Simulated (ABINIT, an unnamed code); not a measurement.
## Ruthenium: vibrational entropy S against temperature, fitted and tested on a withheld row

System: Ruthenium, 2 Ru in the cell, space group P6_3/mmc. Cell as run: a = 2.690, b = 2.690, c = 4.258 Å, angles 90.0, 90.0, 120.0°, 2 atoms.

Method: DFT PBEsol, scalar-relativistic, plane waves, PseudoDojo norm-conserving pseudopotentials (ABINIT 10.8.3). Settings shared by all rows: cutoff 38 Ha, 12×12×6 k-mesh, nonlocal form Legendre, Gaussian occupations, smearing width 0.01 Ha, 3×3×2 q-mesh, DOS mesh 19×19×11. The base run prints -0.97 GPa, mostly the error of a finite basis; the relaxation, with a smoothed and higher cutoff, had brought the cell to rest. These are harmonic frequencies at zero temperature: anharmonic shifts and linewidths and thermal expansion are left out. Electron-phonon sums were run after this but are left out, since no second program bore their λ out within 30 %; a λ that a log prints is not taken as a result. The q mesh stands for a supercell only 8.1 Å across, so branches between the solved wavevectors are rough. The cutoff lies under the value recommended for these files.

Harmonic thermodynamic functions per atom, summed over the density of states scaled to three modes an atom; melting is ignored.

Computed values, one withheld:

```
temperature (K)  vibrational entropy S (J/mol-atom/K)
              0                                  0.00
             50                                  0.96
            100                                  6.34
            200                                 18.35
            300                                 27.28
            400                                 34.02
            500                                     ?
            600                                 43.82
            700                                 47.60
            800                                 50.88
            900                                 53.79
           1000                                 56.40
```

Q: Choose a law, fit it, and give the withheld vibrational entropy S (temperature = 500 K).

**Law.** At high temperature the harmonic entropy is S = 3R [ln(T/θ₀) + 1] + b/T², with kθ₀ the geometric mean of ħω, so S − 3R ln T is a straight line in 1/T² (3R = 24.943 J/(mol K), T in K). Only rows from 300 K up are used. In symbols, S − 3R ln T = c0 + c1 (10⁴/T²), with vibrational entropy S in J/mol-atom/K.

**Fit.** Least squares on 7 rows: the means are 0.0371096 for 10⁴/T² and -115.659 for S − 3R ln T; the sums about the means are Sxx = 0.00829651 and Sxy = 0.0749418. So c1 = Sxy/Sxx = 9.0329 and c0 = -115.659 − c1 × 0.0371096 = -115.994.

```
temperature (K)    10⁴/T²  S − 3R ln T  computed     fit  computed − fit
            300   0.11111    -114.9917     27.28  27.281          -0.001
            400    0.0625    -115.4275     34.02  34.018           0.002
            600  0.027778    -115.7412     43.82  43.818           0.002
            700  0.020408    -115.8062     47.60  47.597           0.003
            800  0.015625    -115.8569     50.88  50.884          -0.004
            900  0.012346    -115.8849     53.79  53.792          -0.002
           1000      0.01    -115.9029     56.40  56.399           0.001
```

The intercept is 3R (1 − ln θ₀), so θ₀ = exp(1 − c0/3R) = 284 K, or 198 cm⁻¹.

**Prediction.** At temperature = 500 K, 10⁴/T² = 0.04, the fit gives S − 3R ln T = -115.6327, so the law predicts 39.381 J/mol-atom/K. The computed value is 39.38 J/mol-atom/K, within one unit of its last digit of the prediction. The row lies between fitted rows, so this is an interpolation.

Measured cost of this study's runs, whether or not they are used above (ABINIT, PBEsol, Ru, 2 atoms, k-mesh 12×12×6, cutoff 38 Ha), on shared hosts:

| run | q-mesh | hardware | wall time |
| --- | --- | --- | --- |
| single point | – | 16 MPI ranks of Arm Neoverse V2 | 9.1 s |
| phonons by linear response | 3×3×2 | 16 MPI ranks of Arm Neoverse V2 | 16 min |
| phonon density of states | 3×3×2 | 1 thread of Arm Neoverse V2 | 0.72 s |

Each time is that of one step. Some steps read the files of earlier runs, which need not all be listed here.

[Host names and launcher messages were left out of these logs when they were recorded.]

[Logs are printed without paths, hosts, clocks, repeated set-up lines and the standing remarks that a program may print on its own settings, such as how far it seeks lower states.]

[Hosts, paths, dates, database ids (printed as entryN), source tags and the programs' standing remarks are cut or masked in the printed files.]
